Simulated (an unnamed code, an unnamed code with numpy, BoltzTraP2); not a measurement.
# Band extrema and thermoelectric coefficients of NaCoO2, part 2 of 2

Aim: where do the bands of NaCoO2 have their extrema, how heavy are electrons and holes, and what Seebeck coefficient follows?

unnamed code; DFT PBEsol, scalar-relativistic, plane waves, PAW.

So far, gap on the ground-state mesh (eV): step 2 (a first look on a coarse mesh) 0.639; step 3 (rough relaxation) 0.910; step 4 (relaxation) 0.831; step 5 (tighter thresholds) 0.831; step 6 (band mesh and path) 0.831. The relaxed cell has a = 2.873, c = 15.774 Å (conventional setting).

## (7) Search between mesh points

An extremum need not lie on a mesh point. Small steps around each candidate give slope and curvature, and a Newton step moves towards the true extremum.

input.yaml reads:

```yaml
crystal:
  lattice:
    - [1.4363629891, 0.8292845584, 5.2580791453]
    - [-1.4363629891, 0.8292845584, 5.2580791453]
    - [0.0, -1.6585691169, 5.2580791453]
  atoms:
    - { symbol: Na, position: [0.8303788645, 0.8303788645, 0.8303788645] }
    - { symbol: Co, position: [0.000879963, 0.000879963, 0.000879963] }
    - { symbol: O, position: [0.605488323, 0.605488323, 0.605488323] }
    - { symbol: O, position: [0.3956088495, 0.3956088495, 0.3956088495] }
kpoints:
  mp_grid: { grid: [12, 12, 12] }
hamiltonian:
  xc: pbesol
scf:
  occupations: { method: gaussian, width: 0.01 }
  n_extra_bands: 10
output:
  eigenvalues: true
  eigenstates:
    kpoints:
      - [0.166666667, 0.444444444, 0.444444444]
      - [0.182902411, 0.4282087, 0.444444444]
      - [0.176040378, 0.453818156, 0.425697022]
      - [0.226100687, 0.503878465, 0.503878465]
      - [0.184775286, 0.439592254, 0.431188015]
      - [0.171518857, 0.426335825, 0.457700874]
      - [0.22017327, 0.474990239, 0.486470643]
      - [0.136120872, 0.390937841, 0.402418245]
      [... 49 more points cut here ...]
checkpoint:
  read: start.run
  write: ck
  compress: false
  write_wavefunctions: false
  write_every: 100000
```

Started as:

```sh
$ dft run input.yaml --threads 2 --pin off --max-ram 5120MiB --backend cpu --events-out ev --progress --plain --runs-dir out
```

Wall time 6 s (2 threads of Intel Xeon Platinum 8488C (Sapphire Rapids), shared host); peak memory 0.53 GiB.

## (8) Search between mesh points

input.yaml, the sections that differ from step 7:

```yaml
output:
  eigenvalues: true
  eigenstates:
    kpoints:
      - [0.157035839, 0.419107623, 0.419107623]
      - [0.162447754, 0.413695708, 0.419107623]
      - [0.16016041, 0.422232193, 0.412858482]
      - [0.17684718, 0.438918963, 0.438918963]
      - [0.163072046, 0.417490226, 0.414688813]
      - [0.158653236, 0.413071416, 0.423526432]
      - [0.174871374, 0.429289554, 0.433116356]
      - [0.146853908, 0.401272088, 0.405098889]
      [... 49 more points cut here ...]
# crystal, kpoints, hamiltonian, scf, checkpoint: as in step 7
```

Elapsed: 6.1 s, on 2 threads; peak memory 0.51 GiB; 12 s of CPU time.

## (9) Effective masses

Central differences along 13 directions give the curvature at each extremum. Two step lengths are used, which the caption names.

input.yaml, the sections that differ from step 8:

```yaml
output:
  eigenvalues: true
  eigenstates:
    kpoints:
      - [0.156376136, 0.418988097, 0.418988097]
      - [0.15820497, 0.417159263, 0.418988097]
      - [0.157432014, 0.420043975, 0.416876341]
      - [0.16307093, 0.425682891, 0.425682891]
      - [0.158415935, 0.418441534, 0.41749486]
      - [0.156922698, 0.416948298, 0.420481334]
      - [0.162403251, 0.42242885, 0.423722032]
      - [0.152935382, 0.412960982, 0.414254163]
      [... 151 more points cut here ...]
# crystal, kpoints, hamiltonian, scf, checkpoint: as in step 8
```

Elapsed: 8.9 s, on 2 threads; peak memory 0.54 GiB; 18 s of CPU time.

This step gave:

| Property | Result |
| --- | --- |
| gap | 0.8247 eV |
| least direct gap at the extrema | 0.9031 eV |

Principal masses from central differences at 0.008 and 0.03 1/Å; none where several bands meet, where no mass tensor could be fitted or where the gap at the point is too small for a parabola. Band extrema:

```tsv
band	point	k1	k2	k3	valleys in the zone	degeneracy	E - E_VBM (eV)	direct gap there (eV)	m1 (m_e)	m2 (m_e)	m3 (m_e)	DOS mass of one valley (m_e)	conductivity mass (m_e)	non-parabolicity (1/eV)
conduction	(0.16,0.42,0.42)	0.1564	0.419	0.419	6	1	0.8247	0.9031	0.639	1.28	1.46	1.06	0.99	-
valence	(0.34,0.51,0.51)	0.3436	-0.492	-0.492	6	1	0	1.196	2.12	4.48	27.6	6.4	4.11	-
valence	(0,0.26,-0.26)	0	0.2625	-0.2625	6	1	-0.1766	1.45	2.34	4.4	6.57	4.08	3.72	-
```

Cartesian directions of the cell. Directional masses, by row:

```tsv
band	point	branch from the edge	offset from the edge (eV)	m along 100 (m_e)	m along 010 (m_e)	m along 001 (m_e)	m along 110 (m_e)	m along 101 (m_e)	m along 011 (m_e)	m along 111 (m_e)
conduction	(0.16,0.42,0.42)	1	0	0.75	1.11	1.26	0.67	1.03	1.26	0.858
valence	(0.34,0.51,0.51)	1	0	3.36	8.21	3.2	2.76	4.99	6.44	4.24
valence	(0,0.26,-0.26)	1	0	2.67	3.66	6.56	2.44	4.08	4.97	3.3
```

The refined gap is 0.825 eV, 6 meV under the value on the ground-state mesh, which misses an extremum.

## (10) Transport from the interpolated bands

Boltzmann transport with one relaxation time: doping only moves the chemical potential, and τ drops out of the Seebeck and Hall coefficients.

This step: DFT PBEsol, scalar-relativistic, plane waves, PAW (unnamed code with numpy post-processing).

Numbers from this step:

| Property | Result |
| --- | --- |
| hole density-of-states mass at 300 K | 13.7 m_e, all valleys |
| electron density-of-states mass at 300 K | 3.7 m_e, all valleys; rough where light |
| gap used | 0.8247 eV |

Rigid bands, constant relaxation time; rows that the mesh does not resolve are left out; y agrees with x. Transport, by row, the first 40 of 48 rows:

```tsv
T (K)	doping (cm^-3, + holes)	mu - E_VBM (eV)	S x (uV/K)	S z (uV/K)	sigma/tau x (1/(Ω m s))	sigma/tau z (1/(Ω m s))	kappa_e/tau x (W/(m K s))	kappa_e/tau z (W/(m K s))	S² sigma/tau x (W/(m K² s))	S² sigma/tau z (W/(m K² s))	R_H, B along z (cm³/C)	Lorenz number (1e-8 V²/K²)	conductivity mass (m_e)	minority/majority carriers	mean S with tau ~ 1/DOS (uV/K)
300	-1.00e21	0.9113	-105.4	-103.1	2.61e19	1.76e19	1.64e14	1.10e14	2.90e11	1.87e11	-0.00517	2.09	1.21	6.30e-16	-61.3
300	-3.00e20	0.852	-183.9	-181.4	8.32e18	5.70e18	4.85e13	3.28e13	2.82e11	1.88e11	-0.0175	1.93	1.13	2.10e-14	-135
300	-1.00e20	0.8144	-269.9	-267.4	2.82e18	1.95e18	1.58e13	1.07e13	2.06e11	1.39e11	-0.0525	1.86	1.11	2.70e-13	-218.3
300	-3.00e19	0.78	-370.4	-367.9	8.53e17	5.89e17	4.70e12	3.19e12	1.17e11	7.97e10	-0.175	1.83	1.11	3.40e-12	-317.6
300	-1.00e19	0.7506	-464.1	-461.6	2.85e17	1.97e17	1.56e12	1.06e12	6.14e10	4.19e10	-0.526	1.82	1.1	3.10e-11	-410.9
300	-3.00e18	0.7192	-567.5	-565	8.55e16	5.91e16	4.69e11	3.18e11	2.75e10	1.89e10	-1.75	1.82	1.1	3.50e-10	-514.2
300	-1.00e18	0.6907	-662.1	-659.6	2.85e16	1.97e16	1.56e11	1.06e11	1.25e10	8.57e9	-5.26	1.82	1.1	3.20e-9	-608.7
300	-1.00e17	0.6311	-860.5	-858	2.85e15	1.97e15	1.56e10	1.06e10	2.11e9	1.45e9	-52.6	1.82	1.1	3.20e-7	-807.1
300	1.00e17	0.2445	986.1	983.7	5.32e14	7.98e14	2.38e9	3.08e9	5.18e8	7.72e8	30.4	1.4	4.54	3.20e-7	972.4
300	1.00e18	0.1849	787.7	785.2	5.32e15	7.98e15	2.38e10	3.08e10	3.30e9	4.92e9	3.04	1.4	4.54	3.20e-9	774
300	3.00e18	0.1565	693	690.6	1.60e16	2.39e16	7.13e10	9.23e10	7.67e9	1.14e10	1.01	1.4	4.54	3.50e-10	679.4
300	1.00e19	0.1253	589.3	586.8	5.32e16	7.98e16	2.38e11	3.08e11	1.85e10	2.75e10	0.304	1.4	4.54	3.20e-11	575.6
300	3.00e19	0.0967	494.6	492.1	1.60e17	2.39e17	7.14e11	9.25e11	3.90e10	5.80e10	0.102	1.4	4.54	3.50e-12	481
300	1.00e20	0.0649	391	388.4	5.31e17	7.96e17	2.39e12	3.10e12	8.12e10	1.20e11	0.0308	1.41	4.55	3.10e-13	377.2
300	3.00e20	0.0346	296.7	293.7	1.58e18	2.38e18	7.30e12	9.39e12	1.39e11	2.05e11	0.0105	1.44	4.58	3.20e-14	282.7
300	1.00e21	-0.0034	194.8	190.1	5.17e18	7.76e18	2.57e13	3.24e13	1.96e11	2.81e11	0.0034	1.54	4.67	2.20e-15	179.7
600	-1.00e21	0.881	-176.7	-172.1	2.34e19	1.55e19	2.52e14	1.57e14	7.29e11	4.60e11	-0.005	1.77	1.36	1.20e-7	-118.1
600	-3.00e20	0.8005	-270	-265.7	7.37e18	4.95e18	7.69e13	4.87e13	5.37e11	3.49e11	-0.017	1.71	1.29	1.90e-6	-209.7
600	-1.00e20	0.7381	-361.4	-357.1	2.49e18	1.68e18	2.57e13	1.64e13	3.26e11	2.14e11	-0.0514	1.69	1.27	1.90e-5	-300.5
600	-3.00e19	0.6738	-463.9	-459.5	7.52e17	5.07e17	7.77e12	4.99e12	1.62e11	1.07e11	-0.172	1.7	1.26	2.20e-4	-402.8
600	-1.00e19	0.6166	-557.5	-552.6	2.52e17	1.70e17	2.75e12	1.86e12	7.82e10	5.18e10	-0.514	1.82	1.26	0.002	-496.7
600	-3.00e18	0.5551	-653.3	-642.6	7.73e16	5.23e16	1.34e12	1.21e12	3.30e10	2.16e10	-1.67	3.14	1.25	0.021	-596.7
600	-1.00e18	0.5053	-697.5	-652.2	3.02e16	2.09e16	1.72e12	1.97e12	1.47e10	8.87e9	-4.17	11.1	-	0.15	-667.4
600	-1.00e17	0.4612	-592	-423.4	1.44e16	1.09e16	3.11e12	3.50e12	5.03e9	1.95e9	-7.71	40.9	-	0.8	-679
600	1.00e17	0.4496	-508.2	-291.8	1.23e16	9.82e15	3.59e12	3.86e12	3.18e9	8.36e8	-8.3	53.4	-	0.8	-658.3
600	1.00e18	0.4055	71.4	328.8	9.65e15	1.01e16	4.51e12	3.74e12	49200000	1.09e9	-4.92	72.4	-	0.15	-361.8
600	3.00e18	0.3557	584.7	643.8	1.57e16	2.00e16	2.85e12	1.96e12	5.37e9	8.28e9	0.158	24.9	5.04	0.021	296
600	1.00e19	0.2944	646.3	627.3	4.65e16	6.20e16	1.33e12	9.12e11	1.94e10	2.44e10	0.348	3.84	5.46	0.002	572.1
600	3.00e19	0.2375	568.6	541.1	1.38e17	1.85e17	1.53e12	1.13e12	4.46e10	5.41e10	0.127	1.52	5.51	2.20e-4	524.2
600	1.00e20	0.1748	466.9	438.3	4.58e17	6.13e17	4.17e12	3.17e12	1.00e11	1.18e11	0.0387	1.25	5.52	2.00e-5	425.9
600	3.00e20	0.1165	372.9	343.5	1.37e18	1.82e18	1.23e13	9.31e12	1.90e11	2.15e11	0.013	1.24	5.56	2.10e-6	331.5
600	1.00e21	0.049	271	239.2	4.49e18	5.89e18	4.11e13	3.06e13	3.30e11	3.37e11	0.004	1.26	5.69	1.70e-7	227.2
900	-1.00e21	0.8311	-224.6	-213.6	2.01e19	1.30e19	2.87e14	1.51e14	1.02e12	5.93e11	-0.00484	1.51	1.59	1.20e-4	-160.7
900	-3.00e20	0.7251	-322.3	-312.1	6.32e18	4.12e18	9.08e13	5.01e13	6.57e11	4.01e11	-0.0165	1.54	1.52	0.0016	-258.1
900	-1.00e20	0.6371	-411.3	-399.4	2.17e18	1.42e18	3.83e13	2.48e13	3.66e11	2.26e11	-0.049	1.96	1.49	0.014	-348.8
900	-3.00e19	0.5519	-478.6	-451.3	7.52e17	5.00e17	3.48e13	3.03e13	1.72e11	1.02e11	-0.139	5.54	-	0.13	-433
900	-1.00e19	0.5026	-465.6	-402.1	4.23e17	2.91e17	4.93e13	4.57e13	9.17e10	4.71e10	-0.232	14.1	-	0.45	-464
900	-3.00e18	0.4813	-427.7	-337.5	3.39e17	2.41e17	5.90e13	5.39e13	6.21e10	2.75e10	-0.272	20.8	-	0.78	-464.9
900	-1.00e18	0.475	-410.9	-311.9	3.20e17	2.30e17	6.20e13	5.63e13	5.40e10	2.24e10	-0.281	23	-	0.92	-462.7
900	-1.00e17	0.4722	-402.4	-299.3	3.12e17	2.26e17	6.34e13	5.73e13	5.04e10	2.02e10	-0.285	24.1	-	0.99	-461.3
```

Mean of the diagonal. The Seebeck coefficient by p-type doping:

```tsv
p-type doping (cm^-3)	300 K (μV/K)	600 K (μV/K)	900 K (μV/K)
1.0e17	985	-436	-366
1.0e18	787	157	-355
3.0e18	692	604	-329
1.0e19	588	640	-220
3.0e19	494	559	107
1.0e20	390	457	412
3.0e20	296	363	393
1.0e21	193	260	299
```

The density of states has structure finer than the step of the table below, so its rows give means over 0.1 eV, whole bins alone (the curve runs from -1.5 to 2.32 eV). Peaks (eV: height): -0.98: 11.9, -0.54: 10.7, -0.50: 10.8, -0.28: 10.8, 1.52: 7.72, 1.82: 6.1.

Table of density of states by energy, zero at the valence-band maximum; means over each step:

```tsv
energy (eV)	density of states (states/eV/cell)
-1.4	0
-1.3	0.00485
-1.2	0.880
-1.1	2.91
-1.0	7.82
-0.9	6.54
-0.8	3.53
-0.7	1.23
-0.6	6.14
-0.5	8.26
-0.4	3.95
-0.3	9.18
-0.2	6.30
-0.1	2.29
0.0	0.947
0.1	0
0.2	0
0.3	0
0.4	0
0.5	0
0.6	0
0.7	0
0.8	0.0528
0.9	0.539
1.0	1.13
1.1	1.70
1.2	2.45
1.3	4.84
1.4	5.59
1.5	7.10
1.6	4.18
1.7	3.30
1.8	4.85
1.9	3.27
2.0	0.987
2.1	0.0224
2.2	0
```

The hot, lightly doped rows show conduction by both carriers. Its onset is set by the gap, which a semilocal level does not get right.

Settings: bands on 18×18×18 points, 3236 star functions (5 a point), sums on 120×120×120; no shift of the gap.

The thermal density-of-states mass of electrons, 3.7 mₑ, agrees with 3.5 mₑ from the curvature and the valley count.

## (11) BoltzTraP2

A public code on the same bands checks the own sums.

This step: DFT PBEsol, scalar-relativistic, plane waves, PAW; rigid bands, constant relaxation time (BoltzTraP2 26.3.1).

Started as:

```sh
$ btp2 -vv -n 2 interpolate -m 5 -e -0.2 -E 0.2 boltztrap.boltztrap
$ btp2 -vv -n 2 integrate interpolation.bt2 250:800:250
```

Run time: 7.8 s. Hardware: 2 threads; peak memory 0.84 GiB.

Resolved: 1.6 or more steps of the interpolation mesh to the thermal or Fermi wavevector, and some 400 points in the thermal shell; interpolated between the rows of .condtens and .halltens to the stated doping; y agrees with x. Transport, by row:

```tsv
T (K)	doping (cm^-3, + holes)	mu - E_VBM (eV)	S x (uV/K)	S z (uV/K)	sigma/tau x (1/(Ω m s))	sigma/tau z (1/(Ω m s))	kappa_e/tau x (W/(m K s))	kappa_e/tau z (W/(m K s))	R_H xyz, B along z (cm³/C)	resolved by the mesh
250	-1.00e21	0.9145	-90	-89.3	2.65e19	1.78e19	1.43e14	9.64e13	-0.0052	yes
250	-3.00e20	0.8578	-162.5	-160.6	8.48e18	5.78e18	4.20e13	2.87e13	-0.0175	no
250	-1.00e20	0.824	-246.2	-242.2	2.89e18	2.00e18	1.36e13	9.49e12	-0.0523	yes
250	-3.00e19	0.7944	-345.9	-340.7	8.76e17	6.11e17	4.01e12	2.83e12	-0.174	yes
250	-1.00e19	0.7696	-439.3	-433.7	2.93e17	2.05e17	1.33e12	9.41e11	-0.522	yes
250	-1.00e18	0.7196	-637.1	-631.4	2.93e16	2.06e16	1.32e11	9.37e10	-5.22	yes
250	1.00e18	0.1495	769.4	768.4	5.50e15	8.38e15	1.97e10	2.83e10	2.8	yes
250	1.00e19	0.0999	571.2	570.1	5.50e16	8.37e16	1.99e11	2.84e11	0.28	yes
250	3.00e19	0.076	476.6	475.4	1.65e17	2.51e17	6.00e11	8.52e11	0.0935	yes
250	1.00e20	0.0494	373	371.8	5.48e17	8.34e17	2.01e12	2.85e12	0.0283	yes
250	3.00e20	0.0237	278.9	277.6	1.63e18	2.48e18	6.14e12	8.65e12	0.00969	yes
250	1.00e21	-0.0094	177.4	175.2	5.29e18	8.07e18	2.17e13	3.00e13	0.00319	yes
500	-1.00e21	0.8935	-156.4	-153.5	2.44e19	1.63e19	2.30e14	1.48e14	-0.00507	yes
500	-3.00e20	0.8209	-246.4	-243.5	7.72e18	5.20e18	6.97e13	4.57e13	-0.0172	yes
500	-1.00e20	0.7671	-336.7	-333.5	2.62e18	1.77e18	2.32e13	1.53e13	-0.0519	yes
500	-3.00e19	0.7129	-438.8	-435.5	7.89e17	5.36e17	6.96e12	4.60e12	-0.173	yes
500	-1.00e19	0.6648	-533	-529.7	2.64e17	1.79e17	2.32e12	1.54e12	-0.519	yes
500	-1.00e18	0.5655	-729.1	-723.9	2.65e16	1.80e16	2.77e11	2.18e11	-5.16	yes
500	1.00e18	0.334	791.3	796.9	5.01e15	7.02e15	2.82e11	2.00e11	2.8	yes
500	1.00e19	0.2349	643.6	623	4.87e16	6.90e16	3.98e11	3.55e11	0.369	yes
500	3.00e19	0.1874	549.5	528.5	1.46e17	2.07e17	1.13e12	1.02e12	0.123	yes
500	1.00e20	0.135	446	424.8	4.85e17	6.87e17	3.76e12	3.40e12	0.0371	yes
500	3.00e20	0.086	351.8	330	1.45e18	2.04e18	1.13e13	1.02e13	0.0125	yes
500	1.00e21	0.0283	250.2	225.9	4.75e18	6.61e18	3.85e13	3.39e13	0.00389	yes
750	-1.00e21	0.8584	-202.7	-195.4	2.18e19	1.43e19	2.75e14	1.58e14	-0.00491	yes
750	-3.00e20	0.7655	-298.8	-292.3	6.84e18	4.53e18	8.45e13	4.98e13	-0.0168	yes
750	-1.00e20	0.6899	-390.9	-384.3	2.32e18	1.54e18	2.90e13	1.75e13	-0.0506	yes
750	-3.00e19	0.6111	-490.3	-481.8	7.06e17	4.70e17	1.08e13	7.67e12	-0.167	yes
750	-1.00e19	0.5445	-559.4	-536.3	2.58e17	1.73e17	9.22e12	8.83e12	-0.452	yes
750	-1.00e18	0.4755	-507	-395.2	9.86e16	7.18e16	1.71e13	1.76e13	-1.05	yes
750	1.00e18	0.4523	-399.5	-233.6	7.70e16	6.01e16	2.13e13	2.07e13	-1.18	yes
750	1.00e19	0.3832	217.2	358.9	6.68e16	7.03e16	2.43e13	1.77e13	-0.38	yes
750	3.00e19	0.3169	512.3	511.9	1.34e17	1.61e17	1.31e13	8.33e12	0.0714	yes
750	1.00e20	0.2393	484.5	449.4	4.21e17	5.16e17	8.03e12	4.93e12	0.0392	yes
750	3.00e20	0.1671	397.4	358.4	1.25e18	1.53e18	1.41e13	8.46e12	0.0137	yes
750	1.00e21	0.0849	295.9	254.6	4.10e18	4.91e18	4.30e13	2.53e13	0.00419	yes
```

## (12) Summary of results

- gap: 0.825 eV, indirect
- valence-band maximum: k = (0.34, 0.51, 0.51)
- conduction-band minimum: k = (0.16, 0.42, 0.42)
- electron masses (mₑ): 0.639, 1.28, 1.46
- electron valleys: 6
- hole masses (mₑ): 2.12, 4.48, 27.6
- hole valleys: 6
- Seebeck coefficient at 300 K, n-type 1e19 cm⁻³ (x, y, z): -464, -464, -462 µV/K
- Seebeck coefficient at 300 K, p-type 1e19 cm⁻³ (x, y, z): 589, 589, 587 µV/K

In words: NaCoO2 has an indirect gap of 0.82 eV at this level, from k = (0.34, 0.51, 0.51) to k = (0.16, 0.42, 0.42), with conductivity masses of 0.99 mₑ (from the curvature) for electrons and 4.1 mₑ for holes. The conduction valley is anisotropic: its heaviest mass is 2.3 times its lightest. At 1e20 cm⁻³ and 300 K the power factor over τ is larger for electrons, by a factor of 2.0; equal relaxation times are assumed, which favours heavy bands. At low doping and high temperature, carriers excited across this gap cut the Seebeck coefficient and raise the Lorenz number. Between 1e17 and 1e18 cm⁻³ the Seebeck coefficient of holes falls by 198 µV/K, the (k/e) ln 10 = 198 µV/K a decade of a non-degenerate gas. At 300 K and 1e18 cm⁻³ the holes give a Lorenz number of 1.40e-8 V²/K², against 1.86e-8 for one parabolic band: bands that are flat along one direction or narrow against kT pull it down (1.49e-8 in two dimensions). Holes this heavy tend to trap themselves as small polarons, for which band transport fails. Semilocal functionals usually give gaps that are too small, and light masses that are too light along with them. The run has no spin, although the cell holds d or f elements that can carry moments. A valley off the symmetry points is so flat that its masses mean little at room temperature. Heavy hole masses rest on level differences of a few meV, which the changing plane-wave count disturbs at this cutoff; they can be off by a quarter.

[Launcher and loader lines and one remark on files are left out of these logs.]

[Logs are printed without paths, hosts, clocks, repeated set-up lines and the standing remarks that a program may print on its own settings, such as how far it seeks lower states.]

[Hosts, paths, dates, database ids (printed as entryN), source tags and the programs' standing remarks are cut or masked in the printed files.]
